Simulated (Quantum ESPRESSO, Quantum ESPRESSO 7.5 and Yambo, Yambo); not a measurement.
## Quasiparticle gap of BN (Fmm2) in Yambo

Wanted: ground state, empty states, screening and self-energy for BN (Fmm2).

Calculated with Quantum ESPRESSO 7.5 and Yambo 5.3.0; LDA and many-body steps on it, plane waves.

## (1) Set-up

Symmetry: Fmm2, No. 42, orthorhombic system. Conventional cell: a = 2.503 Å, b = 6.991 Å, c = 4.332 Å, α = 90.00°, β = 90.00°, γ = 90.00°. Nearest to B lie 3 N at 1.44 Å. Nearest to N lie 3 B at 1.44 Å. Farther neighbours and most contacts between anions are not listed.

The cell and positions are those that the Materials Project relaxed with its own functionals (PBE, PBE+U or r2SCAN), kept fixed. This is not the form that BN usually takes at ambient conditions.

## (2) Ground state

This step: Quantum ESPRESSO 7.5; DFT, LDA, plane waves, norm-conserving pseudopotentials.

The ground-state density comes first.

Contents of pw.in:

```
&control
  calculation = 'scf'
  prefix = 'x'
  outdir = 'o'
  pseudo_dir = 'pseudo'
/
&system
  ibrav = 0
  nat = 2
  ntyp = 2
  ecutwfc = 72.0
  nbnd = 9
  force_symmorphic = .true.
/
&electrons
  conv_thr = 1e-10
  electron_maxstep = 80
  mixing_beta = 0.5
/
ATOMIC_SPECIES
  B 10.81 B.upf
  N 14.007 N.upf
CELL_PARAMETERS angstrom
  0.0000000000 3.4953158300 2.1660912400
  1.2516321000 -0.0000000000 2.1660912400
  1.2516321000 3.4953158300 0.0000000000
ATOMIC_POSITIONS crystal
  B 0.0000486500 0.0000486500 0.9999513500
  N 0.6666666667 0.6666666667 0.3333333333
K_POINTS automatic
  10 10 10 0 0 0
```

The run is started by

```sh
$ OMP_NUM_THREADS=1 mpirun -n 4 pw.x -nk 4 -in pw.in > pw.out
```

Log:

```text
Program PWSCF v.7.5 starts

     This program is part of the open-source Quantum ESPRESSO suite
     for quantum simulation of materials; please cite
         "P. Giannozzi et al., J. Phys.:Condens. Matter 21 395502 (2009);
         "P. Giannozzi et al., J. Phys.:Condens. Matter 29 465901 (2017);
         "P. Giannozzi et al., J. Chem. Phys. 152 154105 (2020);
     in publications or presentations arising from this work. More details at
     Message from routine setup:
     using ibrav=0 with symmetry is DISCOURAGED, use correct ibrav instead

     G-vector sticks info

     bravais-lattice index     =            0
     lattice parameter (alat)  =       7.7707  a.u.
     unit-cell volume          =     127.8988 (a.u.)^3
     number of atoms/cell      =            2
     number of atomic types    =            2
     number of electrons       =         8.00
     number of Kohn-Sham states=            9
     kinetic-energy cutoff     =      72.0000  Ry
     charge density cutoff     =     288.0000  Ry
     scf convergence threshold =      1.0E-10
     mixing beta               =       0.5000
     number of iterations used =            8  plain     mixing
     Exchange-correlation= SLA  PW   NOGX NOGC
                           (   1   4   0   0   0   0   0)

     celldm(1)=   7.770701  celldm(2)=   0.000000  celldm(3)=   0.000000
     celldm(4)=   0.000000  celldm(5)=   0.000000  celldm(6)=   0.000000

     crystal axes: (cart. coord. in units of alat)
               a(1) = (   0.000000   0.850012   0.526763 )
               a(2) = (   0.304379  -0.000000   0.526763 )
               a(3) = (   0.304379   0.850012   0.000000 )

     reciprocal axes: (cart. coord. in units 2 pi/alat)
               b(1) = ( -1.642686  0.588227  0.949193 )
               b(2) = (  1.642686 -0.588227  0.949193 )
               b(3) = (  1.642686  0.588227 -0.949193 )
     Pseudo is Norm-conserving + core correction, Zval =  3.0
     Generated using ONCVPSP code by D. R. Hamann
     Using radial grid of 1498 points,  4 beta functions with:
     Pseudo is Norm-conserving + core correction, Zval =  5.0
     Generated using ONCVPSP code by D. R. Hamann
     Using radial grid of 1058 points,  4 beta functions with:
     B                 3.00    10.81000     B ( 1.00)
     N                 5.00    14.00700     N ( 1.00)

      4 Sym. Ops. (no inversion) found

   Cartesian axes

     site n.     atom                  positions (alat units)
         1        B      tau(   1) = (   0.3043795   0.8500121   0.0000513  )
         2        N      tau(   2) = (   0.3043795   0.8500121   0.7023509  )

     number of k points=   171

     Number of k-points >= 100: set verbosity='high' to print them.

     Dense  grid:    10505 G-vectors     FFT dimensions: (  45,  25,  40)

     Initial potential from superposition of free atoms

     starting charge       7.9998, renormalised to       8.0000
     Starting wfcs are    8 randomized atomic wfcs +    1 random wfcs

     per-process dynamical memory:    18.5 Mb

     Self-consistent Calculation

     iteration #  1     ecut=    72.00 Ry     beta= 0.50

     total energy              =     -26.75911796 Ry
     estimated scf accuracy    <       0.38817165 Ry

     iteration #  2     ecut=    72.00 Ry     beta= 0.50

     total energy              =     -26.83631799 Ry
     estimated scf accuracy    <       0.04105665 Ry

     iteration #  3     ecut=    72.00 Ry     beta= 0.50

     total energy              =     -26.84105631 Ry
     estimated scf accuracy    <       0.00412956 Ry

     iteration #  4     ecut=    72.00 Ry     beta= 0.50

     total energy              =     -26.84149592 Ry
     estimated scf accuracy    <       0.00014526 Ry

     iteration #  5     ecut=    72.00 Ry     beta= 0.50

     total energy              =     -26.84152240 Ry
     estimated scf accuracy    <       0.00001135 Ry

     iteration #  6     ecut=    72.00 Ry     beta= 0.50

     total energy              =     -26.84152363 Ry
     estimated scf accuracy    <       0.00000006 Ry

     iteration #  7     ecut=    72.00 Ry     beta= 0.50

     total energy              =     -26.84152368 Ry
     estimated scf accuracy    <       0.00000006 Ry

     iteration #  8     ecut=    72.00 Ry     beta= 0.50

     End of self-consistent calculation

     Number of k-points >= 100: set verbosity='high' to print the bands.

     highest occupied, lowest unoccupied level (ev):     3.9817    7.7149

!    total energy              =     -26.84152369 Ry
     estimated scf accuracy    <          7.7E-11 Ry

     The total energy is the sum of the following terms:
     one-electron contribution =      -9.97727285 Ry
     hartree contribution      =       8.95897971 Ry
     xc contribution           =      -8.60369051 Ry
     ewald contribution        =     -17.21954004 Ry

     convergence has been achieved in   8 iterations

     XML data file, charge density, pseudopotentials, collected wavefunctions

=------------------------------------------------------------------------------=
   JOB DONE.
=------------------------------------------------------------------------------=
```

It took 9.4 s on 4 MPI ranks of Arm Neoverse V1, shared host; peak memory 0.21 GiB.

Numbers from this step:

```
total energy               : -365.1975 eV
gap                        : 3.733 eV
k of the valence top       : 0.4, 0.3, -0.2
k of the conduction bottom : 0, -0.5, -0.5
least direct gap           : 4.641 eV
```

The gap is indirect, with the least direct gap 0.91 eV higher.

## (3) Bands along the symmetry lines

Levels along a band path, at the cheap level, show where the edges lie and whether the meshes to come will hold them.

Contents of pw.in:

```
&control
  calculation = 'bands'
  prefix = 'x'
  outdir = 'o'
  pseudo_dir = 'pseudo'
/
&system
  ibrav = 0
  nat = 2
  ntyp = 2
  ecutwfc = 72.0
  nbnd = 10
  force_symmorphic = .true.
/
&electrons
  conv_thr = 1e-9
  electron_maxstep = 80
  diago_full_acc = .true.
  diago_thr_init = 5e-6
/
ATOMIC_SPECIES
  B 10.81 B.upf
  N 14.007 N.upf
CELL_PARAMETERS angstrom
  0.0000000000 3.4953158300 2.1660912400
  1.2516321000 -0.0000000000 2.1660912400
  1.2516321000 3.4953158300 0.0000000000
ATOMIC_POSITIONS crystal
  B 0.0000486500 0.0000486500 0.9999513500
  N 0.6666666667 0.6666666667 0.3333333333
K_POINTS crystal
  77
  0.00000000 0.00000000 0.00000000 1
  0.06250000 0.00000000 0.06250000 1
  0.12500000 0.00000000 0.12500000 1
  0.18750000 0.00000000 0.18750000 1
  0.25000000 0.00000000 0.25000000 1
  0.31250000 0.00000000 0.31250000 1
  0.37500000 0.00000000 0.37500000 1
  0.43750000 0.00000000 0.43750000 1
  0.50000000 0.00000000 0.50000000 1
  0.56250000 0.06250000 0.50000000 1
  0.62500000 0.12500000 0.50000000 1
  0.68750000 0.18750000 0.50000000 1
  0.75000000 0.25000000 0.50000000 1
  0.81250000 0.31250000 0.50000000 1
  0.87500000 0.37500000 0.50000000 1
  0.93750000 0.43750000 0.50000000 1
  1.00000000 0.50000000 0.50000000 1
  0.93750000 0.50000000 0.43750000 1
  0.87500000 0.50000000 0.37500000 1
  0.81250000 0.50000000 0.31250000 1
  0.75000000 0.50000000 0.25000000 1
  0.68750000 0.50000000 0.18750000 1
  0.62500000 0.50000000 0.12500000 1
  0.56250000 0.50000000 0.06250000 1
  0.50000000 0.50000000 0.00000000 1
  0.43750000 0.43750000 0.00000000 1
  0.37500000 0.37500000 0.00000000 1
  0.31250000 0.31250000 0.00000000 1
  0.25000000 0.25000000 0.00000000 1
  0.18750000 0.18750000 0.00000000 1
  0.12500000 0.12500000 0.00000000 1
  0.06250000 0.06250000 0.00000000 1
  0.00000000 0.00000000 0.00000000 1
  0.00000000 0.04569108 0.04569108 1
  0.00000000 0.09138216 0.09138216 1
  0.00000000 0.13707324 0.13707324 1
  0.00000000 0.18276433 0.18276433 1
  0.00000000 0.22845541 0.22845541 1
  0.00000000 0.27414649 0.27414649 1
  0.00000000 0.31983757 0.31983757 1
  0.00000000 0.36552865 0.36552865 1
  1.00000000 0.63447135 0.63447135 1
  1.00000000 0.61766243 0.61766243 1
  1.00000000 0.60085351 0.60085351 1
  1.00000000 0.58404459 0.58404459 1
  1.00000000 0.56723568 0.56723568 1
  1.00000000 0.55042676 0.55042676 1
  1.00000000 0.53361784 0.53361784 1
  1.00000000 0.51680892 0.51680892 1
  1.00000000 0.50000000 0.50000000 1
  0.50000000 0.00000000 0.50000000 1
  0.50000000 0.03767687 0.53767688 1
  0.50000000 0.07535375 0.57535375 1
  0.50000000 0.11303062 0.61303062 1
  0.50000000 0.15070750 0.65070750 1
  0.50000000 0.18838437 0.68838438 1
  0.50000000 0.22606125 0.72606125 1
  0.50000000 0.26373812 0.76373812 1
  0.50000000 0.30141500 0.80141500 1
  0.50000000 0.69858500 0.19858500 1
  0.50000000 0.67376188 0.17376188 1
  0.50000000 0.64893875 0.14893875 1
  0.50000000 0.62411562 0.12411563 1
  0.50000000 0.59929250 0.09929250 1
  0.50000000 0.57446938 0.07446938 1
  0.50000000 0.54964625 0.04964625 1
  0.50000000 0.52482312 0.02482313 1
  0.50000000 0.50000000 0.00000000 1
  0.00000000 0.00000000 0.00000000 1
  0.06250000 0.06250000 0.06250000 1
  0.12500000 0.12500000 0.12500000 1
  0.18750000 0.18750000 0.18750000 1
  0.25000000 0.25000000 0.25000000 1
  0.31250000 0.31250000 0.31250000 1
  0.37500000 0.37500000 0.37500000 1
  0.43750000 0.43750000 0.43750000 1
  0.50000000 0.50000000 0.50000000 1
```

Log:

```text
[banner, memory and clock lines left out]
Program PWSCF v.7.5 starts

     Atomic positions and unit cell read from directory:
     o/x.save/

     Message from routine setup:
     using ibrav=0 with symmetry is DISCOURAGED, use correct ibrav instead

     G-vector sticks info

     bravais-lattice index     =            0
     lattice parameter (alat)  =       7.7707  a.u.
     unit-cell volume          =     127.8988 (a.u.)^3
     number of atoms/cell      =            2
     number of atomic types    =            2
     number of electrons       =         8.00
     number of Kohn-Sham states=           10
     kinetic-energy cutoff     =      72.0000  Ry
     charge density cutoff     =     288.0000  Ry
     Exchange-correlation= SLA  PW   NOGX NOGC
                           (   1   4   0   0   0   0   0)

     celldm(1)=   7.770701  celldm(2)=   0.000000  celldm(3)=   0.000000
     celldm(4)=   0.000000  celldm(5)=   0.000000  celldm(6)=   0.000000

     crystal axes: (cart. coord. in units of alat)
               a(1) = (   0.000000   0.850012   0.526763 )
               a(2) = (   0.304379  -0.000000   0.526763 )
               a(3) = (   0.304379   0.850012   0.000000 )

     reciprocal axes: (cart. coord. in units 2 pi/alat)
               b(1) = ( -1.642686  0.588227  0.949193 )
               b(2) = (  1.642686 -0.588227  0.949193 )
               b(3) = (  1.642686  0.588227 -0.949193 )
     Pseudo is Norm-conserving + core correction, Zval =  3.0
     Generated using ONCVPSP code by D. R. Hamann
     Using radial grid of 1498 points,  4 beta functions with:
     Pseudo is Norm-conserving + core correction, Zval =  5.0
     Generated using ONCVPSP code by D. R. Hamann
     Using radial grid of 1058 points,  4 beta functions with:
     B                 3.00    10.81000     B ( 1.00)
     N                 5.00    14.00700     N ( 1.00)

      4 Sym. Ops. (no inversion) found

   Cartesian axes

     site n.     atom                  positions (alat units)
         1        B      tau(   1) = (   0.3043795   0.8500121   0.0000513  )
         2        N      tau(   2) = (   0.3043795   0.8500121   0.7023509  )

     number of k points=    77
                       cart. coord. in units 2pi/alat
        k(    1) = (   0.0000000   0.0000000   0.0000000), wk =   0.0259740
        k(    2) = (   0.0000000   0.0735284   0.0000000), wk =   0.0259740
        k(    3) = (   0.0000000   0.1470567   0.0000000), wk =   0.0259740
[...]
[... 65 further rows ...]
        k(   76) = (   0.7186753   0.2573493   0.4152720), wk =   0.0259740
        k(   77) = (   0.8213432   0.2941135   0.4745966), wk =   0.0259740

     Dense  grid:    10505 G-vectors     FFT dimensions: (  45,  25,  40)

     The potential is recalculated from file :
     o/x.save/charge-density

     Starting wfcs are    8 randomized atomic wfcs +    2 random wfcs

     Band Structure Calculation

     End of band structure calculation

          k = 0.0000 0.0000 0.0000 (  1301 PWs)   bands (ev):

   -13.6154  -0.4761   2.5951   2.6039   8.5819  15.5288  15.5888  16.8065
    18.5541  29.3835

          k = 0.0000 0.0735 0.0000 (  1327 PWs)   bands (ev):

   -13.6077  -0.5582   2.5953   2.6028   8.7411  15.5295  15.5842  16.7939
    18.5688  29.3446

          k = 0.0000 0.1471 0.0000 (  1326 PWs)   bands (ev):

   -13.5858  -0.7802   2.5961   2.6002   9.1930  15.5326  15.5723  16.7562
    18.6141  29.1812

[...]
k =-0.0000 0.3676-0.0000 (  1320 PWs)   bands (ev):

[...]
k = 0.0000 0.5147-0.0000 (  1314 PWs)   bands (ev):

[...]
k =-0.0000 0.3676 0.9492 (  1322 PWs)   bands (ev):

[...]
k =-0.0000 0.0000 0.8305 (  1315 PWs)   bands (ev):

[...]
k =-0.0000 0.0000 0.7119 (  1317 PWs)   bands (ev):

[...]
k =-0.0000 0.0000 0.3559 (  1331 PWs)   bands (ev):

[...]
k = 0.1501-0.0000-0.0000 (  1331 PWs)   bands (ev):

[...]
k = 0.3002-0.0000-0.0000 (  1331 PWs)   bands (ev):

[...]
k = 0.4503-0.0000 0.0000 (  1329 PWs)   bands (ev):

[...]
k = 0.6004-0.0000-0.0000 (  1327 PWs)   bands (ev):

[...]
k = 1.0508-0.0000 0.0000 (  1302 PWs)   bands (ev):

[...]
k = 1.2009 0.0000-0.0000 (  1308 PWs)   bands (ev):

[...]
k = 0.1238 0.5882-0.0000 (  1310 PWs)   bands (ev):

[...]
k = 0.2476 0.5882-0.0000 (  1318 PWs)   bands (ev):

[...]
k = 0.6189 0.5882-0.0000 (  1324 PWs)   bands (ev):

[...]
k = 0.8665 0.5882-0.0000 (  1300 PWs)   bands (ev):

[...]
k = 0.9903 0.5882-0.0000 (  1314 PWs)   bands (ev):

[...]
k = 0.5709-0.0000 0.9492 (  1324 PWs)   bands (ev):

[...]
k = 0.4893-0.0000 0.9492 (  1310 PWs)   bands (ev):

[...]
k = 0.2447-0.0000 0.9492 (  1312 PWs)   bands (ev):

[...]
k = 0.1631-0.0000 0.9492 (  1314 PWs)   bands (ev):

[...]
k = 0.7187 0.2573 0.4153 (  1318 PWs)   bands (ev):

   -10.6173  -4.5781  -0.1401   2.7267   8.9520  13.8032  16.3638  19.9273
    23.5076  25.0299

          k = 0.8213 0.2941 0.4746 (  1316 PWs)   bands (ev):

   -10.3873  -4.9295  -0.2209   3.0052   8.5293  13.9042  16.9930  19.2947
    23.5126  25.5611

     XML data file, pseudopotentials, collected wavefunctions
```

The job ended after 2.4 s (4 MPI ranks; peak memory 0.17 GiB).

Numbers from this step:

| Item | Value |
| --- | --- |
| gap | 3.609 eV |
| k of the valence top | 0.5, 0.6489, 0.1489 |
| k of the conduction bottom | 1, 0.5, 0.5 |
| least direct gap | 4.454 eV |

The gap is 3.609 eV, −0.124 eV from the run before at this level.

Electronic bands along the path, in eV, zero at the top of the highest filled band; v1 is the highest filled band, c1 the lowest empty one:

```csv
point,v4,v3,v2,v1,c1,c2,c3,c4
Γ,-17.72,-4.58,-1.51,-1.50,4.48,11.42,11.48,12.70
halfway,-17.62,-5.53,-1.51,-1.51,6.59,11.43,11.44,12.48
Y,-17.51,-6.29,-1.53,-1.50,9.17,11.37,11.45,11.92
halfway,-16.37,-5.17,-4.65,-3.17,7.92,10.46,13.52,15.05
T,-14.43,-8.93,-4.36,-1.56,3.61,9.90,14.02,18.18
halfway,-14.49,-9.03,-4.34,-1.10,4.45,9.76,13.23,14.53
Z,-14.54,-9.13,-4.32,-0.59,5.62,9.32,11.76,13.41
halfway,-16.55,-5.27,-3.13,-3.10,6.34,9.58,11.10,15.94
Γ,-17.72,-4.58,-1.51,-1.50,4.48,11.42,11.48,12.70
halfway,-15.90,-6.12,-4.46,-2.32,7.47,7.62,12.71,14.98
Σ0,-13.93,-8.25,-6.91,-0.60,4.01,11.96,13.32,16.95
jump to U0,-13.93,-8.25,-6.91,-0.60,4.01,11.96,13.32,16.95
halfway,-14.27,-8.74,-5.28,-1.28,3.76,11.26,13.29,17.70
T,-14.43,-8.93,-4.36,-1.56,3.61,9.90,14.02,18.18
jump to Y,-17.51,-6.29,-1.53,-1.50,9.17,11.37,11.45,11.92
halfway,-16.27,-5.14,-4.50,-3.74,8.22,11.84,12.99,13.90
C0,-13.99,-8.19,-7.03,-0.49,4.82,12.74,13.34,14.49
jump to A0,-13.99,-8.19,-7.03,-0.49,4.82,12.74,13.34,14.49
halfway,-14.19,-8.69,-6.04,-0.18,5.28,11.30,12.48,14.53
Z,-14.54,-9.13,-4.32,-0.59,5.62,9.32,11.76,13.41
jump to Γ,-17.72,-4.58,-1.51,-1.50,4.48,11.42,11.48,12.70
halfway,-16.52,-5.22,-3.37,-3.14,6.73,9.30,11.09,15.88
L,-14.49,-9.04,-4.33,-1.10,4.42,9.80,12.89,15.19
```

The electronic bands as a text plot (rows in eV, shown from -8.0 to 9.6 only; labels by their first letter):

```
    9.2 |    +++        +++ +      +  +      ++          +   + +
    8.5 |   +   +          +                   ++             +
    7.8 |        +                  ++
    7.0 |                  +                     +           ++
    6.3 |  +              + +      +  +           +
    5.6 | +       +     ++   +    +                +   +++  +  +
    4.8 |+             +      ++++     +            +++   ++    +
    4.1 |          +  +                 +++
    3.4 |           ++                     ++
    2.6 |
    1.9 |
    1.2 |
    0.4 |
   -0.3 |               **             ***          ******
   -1.0 |             **  *           *   *        *            *
   -1.8 |*******   ***        ****         ***            **   *
   -2.5 |      ** *        * **   * **        *   *        ** *
   -3.2 |        *          *     **           * *           *
   -4.0 |       * **    **** **   *            **        * ** ***
   -4.7 |*       *  ****       *** ***     **   **      * *
   -5.4 | **    **          *         *        ** *    *     *
   -6.2 |   ****                    ** *  *  **  * *
   -6.9 |                  *            **          ***       *
   -7.6 |         *                   *           **           *
         Γ   Y      T    Z      Γ       Σ|UT|Y     C|A  Z|Γ     L
```

(Continued in part 2 of 3.)

[Paths, hosts, dates, memory and timing lines, banners, echoed tables and standing remarks are left out of the program output.]

[Logs are printed without paths, hosts, clocks, repeated set-up lines and the standing remarks that a program may print on its own settings, such as how far it seeks lower states.]

[Runs of the session that timed out or met a known fault of the program may be left out.]

[Hosts, paths, dates, database ids (printed as entryN), source tags and the programs' standing remarks are cut or masked in the printed files.]
